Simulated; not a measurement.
# Direct or indirect: CaS (Fm-3m)

```xyz
2
Lattice="0.0000 2.8430 2.8430 2.8430 0.0000 2.8430 2.8430 2.8430 0.0000" Properties=species:S:1:pos:R:3 pbc="T T T"
Ca    0.0000    0.0000    0.0000
S     2.8430    2.8430    2.8430
```

Method: PBE, independent particles, without spin-orbit coupling, line width 0.15 eV (Gaussian). The band structure gives a fundamental gap of 2.35 eV. The spectrum of vertical transitions near the edge:

```json
{"E (eV)": "1.86", "Im ε, E ∥ xyz": "0.00"}
{"E (eV)": "1.98", "Im ε, E ∥ xyz": "0.00"}
{"E (eV)": "2.10", "Im ε, E ∥ xyz": "0.00"}
{"E (eV)": "2.22", "Im ε, E ∥ xyz": "0.00"}
{"E (eV)": "2.34", "Im ε, E ∥ xyz": "0.00"}
{"E (eV)": "2.46", "Im ε, E ∥ xyz": "0.00"}
{"E (eV)": "2.58", "Im ε, E ∥ xyz": "0.00"}
{"E (eV)": "2.70", "Im ε, E ∥ xyz": "0.00"}
{"E (eV)": "2.82", "Im ε, E ∥ xyz": "0.00"}
{"E (eV)": "2.94", "Im ε, E ∥ xyz": "0.02"}
{"E (eV)": "3.06", "Im ε, E ∥ xyz": "0.21"}
{"E (eV)": "3.18", "Im ε, E ∥ xyz": "0.87"}
{"E (eV)": "3.30", "Im ε, E ∥ xyz": "1.82"}
{"E (eV)": "3.42", "Im ε, E ∥ xyz": "2.55"}
{"E (eV)": "3.54", "Im ε, E ∥ xyz": "3.05"}
{"E (eV)": "3.66", "Im ε, E ∥ xyz": "3.43"}
{"E (eV)": "3.78", "Im ε, E ∥ xyz": "3.76"}
{"E (eV)": "3.90", "Im ε, E ∥ xyz": "4.07"}
{"E (eV)": "4.02", "Im ε, E ∥ xyz": "4.47"}
{"E (eV)": "4.14", "Im ε, E ∥ xyz": "4.97"}
{"E (eV)": "4.26", "Im ε, E ∥ xyz": "5.40"}
{"E (eV)": "4.38", "Im ε, E ∥ xyz": "5.58"}
```

(1) Is the gap direct or indirect, and about where do vertical transitions set in?

Results:

(1) Indirect, by the band path, whose least direct gap is 3.16 eV. The curves fit this: they stay near zero above 2.35 eV and rise only from about 3.2 eV, though a forbidden direct transition would look alike. Lines are broadened by 0.15 eV, which spreads the edge, and phonons, which would give weak absorption from the fundamental gap up, are left out.

Wall times of the underlying runs (PBE, CaS, 2 atoms, k-mesh 7×7×7, cutoff 420 eV), all on 4 threads of Arm Neoverse V1, shared host:

| run | dense mesh | wall time |
| --- | --- | --- |
| SCF and bands | – | 1 s |
| SCF and optical response | 10×10×10 | 5.1 s |

[Logs are printed without paths, hosts, clocks, repeated set-up lines and the standing remarks that a program may print on its own settings, such as how far it seeks lower states.]
